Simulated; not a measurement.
# Be2Si (Fm-3m): phonon inputs changed

Which inputs matter for the phonons of Be2Si (Fm-3m), and which break the run?

Calculated with an electronic-structure code; DFT PBE, scalar-relativistic, plane waves, norm-conserving pseudopotentials.

## Step 1: Starting point

The structure is cubic, space group Fm-3m (No. 225). Conventional cell: a = 5.283 Å, b = 5.283 Å, c = 5.283 Å, α = 90.00°, β = 90.00°, γ = 90.00°. Be has 4 Si at 2.29 Å nearest. Nearest to Si lie 8 Be at 2.29 Å. Farther neighbours are not listed.

## Step 2: Linear response at the zone centre

The cell comes from relaxations at this level that are not shown. The zone centre is the only wavevector solved here; it holds the modes that light can see, as far as symmetry allows. No field response is asked, since the mesh shows no gap.

Contents of input.yaml:

```yaml
crystal:
  lattice:
    - [0.0, 2.6413652882, 2.6413652882]
    - [2.6413652882, 0.0, 2.6413652882]
    - [2.6413652882, 2.6413652882, 0.0]
  atoms:
    - { symbol: Be, position: [0.75, 0.75, 0.75] }
    - { symbol: Be, position: [0.25, 0.25, 0.25] }
    - { symbol: Si, position: [0.0, 0.0, 0.0] }
kpoints:
  mp_grid: { grid: [12, 12, 12] }
hamiltonian:
  xc: pbe
  pseudopotentials: { kind: nc }
scf:
  occupations: { method: methfessel_paxton, width: 0.15 }
output:
  eigenvalues: true
phonons:
  method: dfpt
```

Launch:

```bash
> dft run input.yaml --threads 4 --pin off --max-ram 7168MiB --backend cpu --events-out ev --progress --plain --runs-dir out
```

Numbers of over 12 decimals in the logs are rounded to 6 here.

What it wrote:

```text
zone centre: on kpoints.mp_grid the ground state, and the responses unless they are solved on pairs of k-points, stand on 163 of the mesh's 1728 k-points, reduced under 8 symmetry operations, with k and −k counted as one. Each operation leaves every solved displacement unchanged or reverses it
Engine: dft, aarch64-unknown-linux-gnu
Pseudopotentials: kind: nc
Pseudopotential: Be, nc, valence charge 4, recommended cutoff 1800 eV (normal), Be.nc.paw
Pseudopotential: Si, nc, valence charge 4, recommended cutoff 489.804952 eV (normal), Si.nc.paw
Functional definition: PBE
  parameter kappa = 0.804
  parameter beta = 0.066725
  exchange = pbe_x(kappa = kappa, mu = beta*pi^2/3)
  correlation = pbe_c(beta = beta)
Crystal: 3 atoms, lattice volume = 36.857 Å³
Basis set: ecut = 1800 eV, 6375 PW (Γ), exchange–correlation on 108×108×108 points (8 copies of the dense FFT grid, shifted against one another)
Bands: 10, of which v1, the nominal top of the filled ones, is band 6 counted from 1 (5 counted from 0)
Symmetry: 48 space group operations
k-points: 163 of 1728 (irreducible under 8 space group operations, time reversal used)
Non-local potential: Be, projectors of the file, l = 0: 2, l = 1: 2
Non-local potential: Si, projectors of the file, l = 0: 2, l = 1: 2, l = 2: 2
Initial density: superposition of atomic densities (chi_scale 0.1, normalization cell, long waves kept (reshape's long-wave potential 0.00 eV rms))
Initial wavefunctions: pseudopotential atomic-orbital guess
Functional: x = pbe(κ = 0.804, μ = 0.219515), c = pbe(β = 0.066725)
SCF iter   1: F=—  HF=-897.257743 eV  |F-HF|=—  |Δ(HF+E_count)|=         —  Δρ=3.12e-2  dr2=2.82e-1  ethr=3.10e-3  ⟨swp⟩=5.9  Hψ=13408  notcnv=0
preconditioner: auto → none  [metal: Δε(μ)=0.077 eV  Ē_g=8.924 eV  σ=0.150 eV  W_gap=0.39  n_scr=8 (ndim 8)  ℏωp=17.3 eV  f_vac=0.000  D(μ)=0.46/eV (n_scr^D=0)  sad-step TF]
SCF iter   2: F=—  HF=-897.232407 eV  |F-HF|=—  |Δ(HF+E_count)|=   2.53e-2  S|Δr|=    0.00e0  Δρ=1.91e-2  dr2=1.35e-1  ethr=2.35e-3  ⟨swp⟩=1.0  Hψ=2935  notcnv=0
SCF iter   3: F=—  HF=-897.211248 eV  |F-HF|=—  |Δ(HF+E_count)|=   2.12e-2  S|Δr|=    0.00e0  Δρ=2.06e-3  dr2=1.79e-3  ethr=1.12e-3  ⟨swp⟩=1.0  Hψ=1630  notcnv=0
SCF iter   4: F=—  HF=-897.211903 eV  |F-HF|=—  |Δ(HF+E_count)|=   6.55e-4  S|Δr|=    0.00e0  Δρ=5.02e-4  dr2=1.26e-4  ethr=1.49e-5  ⟨swp⟩=2.0  Hψ=2253  notcnv=0
SCF iter   5: F=—  HF=-897.211873 eV  |F-HF|=—  |Δ(HF+E_count)|=   2.98e-5  S|Δr|=    0.00e0  Δρ=9.05e-5  dr2=2.93e-6  ethr=1.05e-6  ⟨swp⟩=2.1  Hψ=2185  notcnv=0
SCF iter   6: F=—  HF=-897.211878 eV  |F-HF|=—  |Δ(HF+E_count)|=   4.97e-6  S|Δr|=    0.00e0  Δρ=1.21e-5  dr2=1.66e-8  ethr=2.44e-8  ⟨swp⟩=2.0  Hψ=2265  notcnv=0
SCF iter   7: F=—  HF=-897.211868 eV  |F-HF|=—  |Δ(HF+E_count)|=   1.00e-5  S|Δr|=    0.00e0  Δρ=1.42e-6  dr2=1.16e-9  ethr=1.39e-10  ⟨swp⟩=2.2  Hψ=2403  notcnv=0
SCF iter   8: F=-897.211868 eV  HF=-897.211868 eV  |F-HF|=1.59e-12  |Δ(HF+E_count)|=  1.51e-10  S|Δr|=    0.00e0  Δρ=1.15e-7  dr2=4.83e-12  ethr=1.00e-12  ⟨swp⟩=5.7  Hψ=8331  notcnv=0
the search or the solves at the SCF's close seem to have found levels that the self-consistency loop had missed (the run counts 3). By its estimate they hold under 1e-12 electrons; where the run keeps them, the occupations were computed again with them
SCF 1 converged in 8 iterations: F = -897.211868 eV  dr2 = 4.83e-12
DFPT response loops at Γ: preconditioner auto → Kerker (q_TF=auto, 2.263 Å⁻¹) (partly filled bands, converged f_vac=0.000); β = 1.00, the filter's whole step (`scf.mixing.beta` (0.50) is not read by the response loops under this deck's `scf.mixing.preconditioner`; to damp them name `kerker` or `kerker_dos`, under which they read `scf.mixing.beta`, and type it under 1.00, their step now; both keys bind the ground state too); Broyden in place of MSR1
SCF converged after 8 iterations
Stability not checked: this state was not tested for a lower state beside it, because cold or Methfessel-Paxton smearing, or corrected tetrahedra, fill the levels in a way that the test cannot read (fill_not_monotonic; see scf.lower_state_search)
Free energy (F): -897.211868 eV
Harris-Foulkes:  -897.211868 eV  (|F-HF|=1.59e-12)
Internal energy: -897.211246 eV  (E = F + TS)
E sigma→0 (E₀):  -897.211713 eV
Entropy (-TS):   -0.000622 eV (-0.207 meV/atom)
Fermi energy:    7.590109 eV
--- Per-component energies (eV) ---
  E_band       = -355.749710
  E_kinetic    = 634.734009
  E_local      = -521.360965  (includes V_loc(G=0)·N_el)
  E_nonlocal   = -573.867115
  E_hartree    = 167.822708
  E_xc         = -187.126849
  E_vxc        = -230.901073  (∫ρ·V_xc dr)
  E_ewald      = -417.413033
  E_smearing   = -0.000622  (= −TS)
  E_closure    = -0.000000  (closes the sum)
  Σ components = -897.211868   (vs F -897.211868, Δ=0.00e0)
--- Band table (eV; the first three rows and the last of 163) ---
  k-point 0: bands = ["-93.4307", "-93.4280", "-4.4464", "8.0061", "8.0061", "8.0061", "8.3961", "8.3961", "8.3961", "13.6419"]
  k-point 1: bands = ["-93.4306", "-93.4280", "-4.3563", "6.6644", "7.5387", "7.5387", "8.9014", "8.9014", "9.3266", "13.8393"]
  k-point 2: bands = ["-93.4305", "-93.4282", "-4.0878", "5.0217", "7.0319", "7.0319", "9.3995", "9.3995", "9.8801", "13.6362"]
  k-point 162: bands = ["-93.4293", "-93.4293", "-0.8553", "2.0588", "2.0588", "2.5392", "10.9025", "10.9025", "12.1694", "12.5725"]
--- Phonons (Γ-DFPT): 2 representative perturbations + reference, on 163 of 1728 k-points (Σ response iterations 7) ---
  k mesh reduced under 8 symmetry operations, with k and −k counted as one. Each operation leaves every solved displacement unchanged or reverses it
  ASR residual: 1.883e-5 → 0.000e0 eV/Å²; symmetrization residual: 1.606e-6 eV/Å²
  ASR residual per site (eV/Å²): 1.88e-5 1.88e-5 1.28e-5
  Γ frequencies (cm⁻¹): 0.00 0.00 0.00 351.31 351.31 351.31 448.19 448.19 448.19
  non-analytic LO–TO correction: not included (Born effective charges unavailable; polar crystals: no LO–TO splitting at Γ)
```

It took 26 s on 4 threads of Arm Neoverse V2, shared host; peak memory 1.9 GiB; 1.7 min of CPU time.

The column dr2 measures how far the density is from self-consistency, as an energy; F and HF (Harris–Foulkes) agree once it is small.

Numbers from this step:

| Property | Result |
| --- | --- |
| volume per atom | 12.29 Å³ |
| gap on the k-mesh | 0 eV |
| sum-rule residual before enforcement | 1.88e-5 eV/Å² |
| point group | m-3m |
| highest optical mode at the zone centre (no LO-TO term) | 448.2 cm⁻¹ |
| lowest optical zone-centre mode | 351.3 cm⁻¹ |

Patterns of degenerate modes are one choice out of their space. Modes at Γ, with each element's share of the kinetic energy:

```csv
mode,frequency (cm⁻¹),symmetry,Be %,Si %
1,0.0,acoustic,39,61
2,0.0,acoustic,39,61
3,0.0,acoustic,39,61
4,351.3,T2g,100,0
5,351.3,T2g,100,0
6,351.3,T2g,100,0
7,448.2,T1u,61,39
8,448.2,T1u,61,39
9,448.2,T1u,61,39
```

Displacements in mode 6 (351.3 cm⁻¹), the largest set to 1:
```
Be1  0.00 -0.44  1.00
Be2  0.00  0.44 -1.00
Si3  0.00  0.00  0.00
```

Displacements in mode 8 (448.2 cm⁻¹), the largest set to 1:
```
Be1  0.00  0.37 -1.00
Be2  0.00  0.37 -1.00
Si3  0.00 -0.24  0.64
```

Before it was imposed, the acoustic sum rule was missed by 1.9e-5 eV/Å². Small misses are needed for a sound result but don't prove that mesh and cutoff are converged. The lowest optical mode is real, 351 cm⁻¹.

## Step 3: Test: SCF threshold 0.001 eV

The change under test: SCF threshold 0.001 eV. Left out, the threshold of a response run is 1e-10 eV or tighter, since second derivatives need a tighter ground state than energies do; the typed value is looser. Against the base run the input also has a 2×2×2 q mesh and a cap on SCF iterations.

input.yaml, the sections that differ from step 2:

```yaml
scf:
  occupations: { method: methfessel_paxton, width: 0.15 }
  max_iter: 100
  convergence: { dr2_threshold: 0.001 }
phonons:
  method: dfpt
  qmesh: [2, 2, 2]
  temperatures: { t_max: 1000, t_step: 50 }
  qpath:
    path:
      - [[0.0, 0.0, 0.0], [0.5, 0.0, 0.5], [0.625, 0.25, 0.625]]
      - [[0.375, 0.375, 0.75], [0.0, 0.0, 0.0], [0.5, 0.5, 0.5], [0.5, 0.25, 0.75], [0.5, 0.0, 0.5]]
    npoints: 10
# crystal, kpoints, hamiltonian, output: as in step 2
```

What it wrote:

```text
Warning: phonons: the dynamical matrix that this run interpolates holds no multipole term above the dipole-dipole one, and a site of this crystal is no centre of inversion, so its interpolated transverse optical and acoustic branches and sound speeds can stay off near Gamma, and the density of states and the thermodynamics with them. What a run solves at a wave vector of phonons.qpoints, Gamma apart, where the deck admits one, is free of this, and under fd what a larger phonons.supercell samples
[...]
Crystal: 3 atoms, lattice volume = 36.857 Å³
Basis set: ecut = 1800 eV, 6375 PW (Γ), exchange–correlation on 108×108×108 points (8 copies of the dense FFT grid, shifted against one another)
Bands: 10, of which v1, the nominal top of the filled ones, is band 6 counted from 1 (5 counted from 0)
Symmetry: 48 space group operations
k-points: 72 of 1728
[...]
SCF iter   1: F=—  HF=-897.257719 eV  |F-HF|=—  |Δ(HF+E_count)|=         —  Δρ=3.12e-2  dr2=2.82e-1  ethr=3.10e-3  ⟨swp⟩=5.9  Hψ=5885  notcnv=0
[...]
SCF iter   5: F=-897.211868 eV  HF=-897.211865 eV  |F-HF|=2.68e-6  |Δ(HF+E_count)|=   2.49e-5  S|Δr|=    0.00e0  Δρ=9.12e-5  dr2=2.89e-6  ethr=1.07e-6  ⟨swp⟩=11.4  Hψ=6509  notcnv=0
SCF 1 converged in 5 iterations: F = -897.211868 eV  dr2 = 2.89e-6
[...]
iter 1 solved again at ethr=1.88e-7 eV; its pass at ethr=3.10e-3 eV (dr2=2.25e-5 eV) is discarded
[...]
SCF iter   2: F=-897.211868 eV  HF=-897.211867 eV  |F-HF|=9.00e-7  |Δ(HF+E_count)|=   2.15e-6  S|Δr|=    0.00e0  Δρ=4.66e-5  dr2=7.50e-7  ethr=2.40e-8  ⟨swp⟩=4.0  Hψ=2744  notcnv=0
SCF 2 converged in 2 iterations: F = -897.211868 eV  dr2 = 7.50e-7
phonons: the bands overlap, so this run is a metal and interpolates without the dipole-dipole term. If the crystal is really an insulator or semiconductor, its LO-TO splitting is missing
NSCF: frozen V_eff on 72 k-points
[...]
DFPT response loops at q = (0, 0, 0) (fractional): preconditioner auto → Kerker (q_TF=auto, 2.263 Å⁻¹) (partly filled bands, converged f_vac=0.000); β = 1.00, the filter's whole step (`scf.mixing.beta` (0.50) is not read by the response loops under this deck's `scf.mixing.preconditioner`; to damp them name `kerker` or `kerker_dos`, under which they read `scf.mixing.beta`, and type it under 1.00, their step now; both keys bind the ground state too); Broyden in place of MSR1
[...]
SCF converged after 5 iterations
[...]
Free energy (F): -897.211868 eV
[...]
Internal energy: -897.211246 eV  (E = F + TS)
E sigma→0 (E₀):  -897.211712 eV
Entropy (-TS):   -0.000622 eV (-0.207 meV/atom)
Fermi energy:    7.589684 eV
[...]
--- Band table (eV; the first three rows and the last of 72) ---
[...]
--- Phonons (Γ-DFPT): 2 representative perturbations + reference (Σ response iterations 5) ---
  ASR residual: 6.779e-2 → 0.000e0 eV/Å²; symmetrization residual: 1.039e-7 eV/Å²
  ASR residual per site (eV/Å²): 6.78e-2 6.78e-2 1.24e-3
  Γ frequencies (cm⁻¹): 0.00 0.00 0.00 351.25 351.25 351.25 448.18 448.18 448.18
--- Phonons (arbitrary-q DFPT): 3 irreducible q on the 2×2×2 mesh ---
  q = [0.0000, 0.0000, 0.0000] (star 1, of the zone-centre solve; hermiticity 2.56e-8, symmetrization 2.19e-15): -0.00 -0.00 -0.00 351.25 351.25 351.25 448.18 448.18 448.18
  q = [0.0000, 0.0000, -0.5000] (star 4, 2 solved perturbations on 476 of 1728 k-point pairs; hermiticity 1.14e-7, symmetrization 1.25e-13): -73.11 -73.11 301.84 393.97 393.97 473.17 475.44 475.44 527.73
  q = [0.0000, -0.5000, -0.5000] (star 3, 4 solved perturbations in 886 linear systems a pass and spin channel, the states on 280 of 1728 k-point pairs; hermiticity 4.20e-8, symmetrization 2.02e-13): -121.52 -121.52 362.80 379.49 379.49 442.33 481.02 481.02 506.51
  sum rule: each row above includes the acoustic sum rule's correction from the zone centre's row sums; it moved no ω² by more than (45.23 cm⁻¹)²
  mesh force constants: q→R imaginary residual 3.23e-17; ASR residual 6.779e-2 → 0.000e0 eV/Å²; symmetrization residual 1.243e-14 eV/Å²
  interpolated dispersion: 62 rows × 9 modes
  density of states and harmonic sums: on the 20×20×20 q-mesh, interpolated from the force constants of a 2×2×2 supercell (no non-analytic term)
  largest difference from the sums on the solved wave vectors: F 2.76e-1 eV, S 4.02e-4 and C_V 1.28e-4 eV/K
  zero-point energy: 0.189805 eV/cell   skipped modes (ω ≤ 0): 179, of them read as no rigid motion or as one in doubt: 176 (6.503e-1 modes/cell left out, lowest -121.52 cm⁻¹)   left out of the sums: 7.23e-2 of the cell's modes: C_V's classical limit lies that fraction below 3 k_B per atom; for a crystal, a wire or a layer, F and S can be off by more, and a phonons.interpolated_qmesh denser along its periods is the remedy for the sampling
```

Run time: 2 min. Hardware: 4 threads; peak memory 2.9 GiB; 7.9 min of CPU time.

Numbers from this step:

```yaml
sum_rule_residual_before_enforcement: 0.06779 eV/Å²
lowest_frequency_on_the_path: -121.5 cm⁻¹
highest_frequency_on_the_path_or_at_a_solved_wavevector: 527.7 cm⁻¹
lowest_optical_zone_centre_mode: 351.2 cm⁻¹
lowest_mode_on_the_q_mesh_acoustic_modes_at_gamma_apart: -121.5 cm⁻¹
```

Frequencies (cm⁻¹) solved at each irreducible wavevector; negative means imaginary. Frequencies by wavevector, by row:

```csv
q in reciprocal lattice units,star,mode 1,mode 2,mode 3,mode 4,mode 5,mode 6,mode 7,mode 8,mode 9
0 0 0,1,0,0,0,351.2,351.2,351.2,448.2,448.2,448.2
0 0 -0.5,4,-73.1,-73.1,301.8,394,394,473.2,475.4,475.4,527.7
0 -0.5 -0.5,3,-121.5,-121.5,362.8,379.5,379.5,442.3,481,481,506.5
```

Patterns of degenerate modes are one choice out of their space. Modes at Γ, with each element's share of the kinetic energy:

```csv
mode,frequency (cm⁻¹),symmetry,Be %,Si %
1,0.0,acoustic,39,61
2,0.0,acoustic,39,61
3,0.0,acoustic,39,61
4,351.2,T2g,100,0
5,351.2,T2g,100,0
6,351.2,T2g,100,0
7,448.2,T1u,61,39
8,448.2,T1u,61,39
9,448.2,T1u,61,39
```

With SCF threshold 0.001 eV the modes at Γ move by up to 0.1 cm⁻¹. The program converged the ground state far past the typed threshold, as a response run does, so the frequencies hardly move; the sum-rule residuals can still show it.

## Step 4: Test: cold smearing 0.2 eV

The change under test: cold smearing 0.2 eV. Smearing changes how the states near the Fermi level or the gap screen a displacement. Against the base run the input also has a 2×2×2 q mesh.

Changes to input.yaml since step 3:

```diff
@@ -15,5 +15,3 @@
 scf:
-  occupations: { method: methfessel_paxton, width: 0.15 }
-  max_iter: 100
-  convergence: { dr2_threshold: 0.001 }
+  occupations: { method: cold, width: 0.2 }
 output:
```

What it wrote:

```text
[...]
Crystal: 3 atoms, lattice volume = 36.857 Å³
Basis set: ecut = 1800 eV, 6375 PW (Γ), exchange–correlation on 108×108×108 points (8 copies of the dense FFT grid, shifted against one another)
Bands: 10, of which v1, the nominal top of the filled ones, is band 6 counted from 1 (5 counted from 0)
Symmetry: 48 space group operations
k-points: 72 of 1728
[...]
SCF iter   1: F=—  HF=-897.258309 eV  |F-HF|=—  |Δ(HF+E_count)|=         —  Δρ=3.12e-2  dr2=2.82e-1  ethr=3.10e-3  ⟨swp⟩=5.8  Hψ=5814  notcnv=0
[...]
SCF iter   8: F=-897.212528 eV  HF=-897.212528 eV  |F-HF|=6.82e-13  |Δ(HF+E_count)|=  1.63e-10  S|Δr|=    0.00e0  Δρ=1.17e-7  dr2=5.45e-12  ethr=1.00e-12  ⟨swp⟩=5.7  Hψ=3665  notcnv=0
[...]
SCF 1 converged in 8 iterations: F = -897.212528 eV  dr2 = 5.45e-12
[...]
SCF iter   1: F=—  HF=-897.212540 eV  |F-HF|=—  |Δ(HF+E_count)|=         —  Δρ=8.46e-7  dr2=1.67e-10  ethr=2.36e-7  ⟨swp⟩=2.8  Hψ=7895  notcnv=0
eigensolver tolerance schedule: the retry pair's looser diagonalisation over-reported the residual by 169750.69 of it (diagonalisation noise at an unbounded share of the residual, at the tolerance the schedule requests for it); recorded, not acted on — ethr = c·dr2/N_el stays at c = 1.0e-1
[...]
SCF iter   2: F=—  HF=-897.212528 eV  |F-HF|=—  |Δ(HF+E_count)|=   1.21e-5  S|Δr|=    0.00e0  Δρ=4.53e-7  dr2=7.39e-11  ethr=1.39e-12  ⟨swp⟩=4.2  Hψ=1815  notcnv=0
[...]
SCF iter   4: F=-897.212528 eV  HF=-897.212528 eV  |F-HF|=1.14e-12  |Δ(HF+E_count)|=  4.89e-12  S|Δr|=    0.00e0  Δρ=1.46e-7  dr2=2.88e-12  ethr=1.00e-12  ⟨swp⟩=2.3  Hψ=1525  notcnv=0
SCF 2 converged in 4 iterations: F = -897.212528 eV  dr2 = 2.88e-12
[...]
SCF converged after 8 iterations
[...]
Free energy (F): -897.212528 eV
[...]
Internal energy: -897.210221 eV  (E = F + TS)
E sigma→0 (E₀):  -897.211759 eV
Entropy (-TS):   -0.002307 eV (-0.769 meV/atom)
Fermi energy:    7.603894 eV
[...]
--- Band table (eV; the first three rows and the last of 72) ---
[...]
ASR residual: 8.567e-6 → 0.000e0 eV/Å²; symmetrization residual: 2.258e-6 eV/Å²
  ASR residual per site (eV/Å²): 8.57e-6 8.57e-6 6.46e-6
  Γ frequencies (cm⁻¹): 0.00 0.00 0.00 356.61 356.61 356.61 449.25 449.25 449.25
--- Phonons (arbitrary-q DFPT): 3 irreducible q on the 2×2×2 mesh ---
[...]
interpolated dispersion: 62 rows × 9 modes
[...]
```

Elapsed: 1.7 min, on 4 threads; peak memory 2.9 GiB; 6.6 min of CPU time.

Numbers from this step:

```yaml
sum_rule_residual_before_enforcement: 8.57e-6 eV/Å²
lowest_frequency_on_the_path: -118.8 cm⁻¹
highest_frequency_on_the_path_or_at_a_solved_wavevector: 526.9 cm⁻¹
highest_optical_mode_at_the_zone_centre_no_lo_to_term: 449.2 cm⁻¹
lowest_optical_zone_centre_mode: 356.6 cm⁻¹
lowest_mode_on_the_q_mesh_acoustic_modes_at_gamma_apart: -118.8 cm⁻¹
```

Frequencies (cm⁻¹) solved at each irreducible wavevector; negative means imaginary. Frequencies by wavevector, by row:

```csv
q in reciprocal lattice units,star,mode 1,mode 2,mode 3,mode 4,mode 5,mode 6,mode 7,mode 8,mode 9
0 0 0,1,0,0,0,356.6,356.6,356.6,449.2,449.2,449.2
0 0 -0.5,4,-72.6,-72.6,301.4,393.4,393.4,473.1,475.1,475.1,526.8
0 -0.5 -0.5,3,-118.8,-118.8,362.9,382.5,382.5,442.3,481.4,481.4,509.1
```

Patterns of degenerate modes are one choice out of their space. Modes at Γ, with each element's share of the kinetic energy:

```csv
mode,frequency (cm⁻¹),symmetry,Be %,Si %
1,0.0,acoustic,39,61
2,0.0,acoustic,39,61
3,0.0,acoustic,39,61
4,356.6,T2g,100,0
5,356.6,T2g,100,0
6,356.6,T2g,100,0
7,449.2,T1u,61,39
8,449.2,T1u,61,39
9,449.2,T1u,61,39
```

With cold smearing 0.2 eV the modes at Γ move by up to 5.3 cm⁻¹.

(Part 1 of 2 ends here.)

[Logs are printed without paths, hosts, clocks, repeated set-up lines and the standing remarks that a program may print on its own settings, such as how far it seeks lower states.]

[Hosts, paths, dates, database ids (printed as entryN), source tags and the programs' standing remarks are cut or masked in the printed files.]
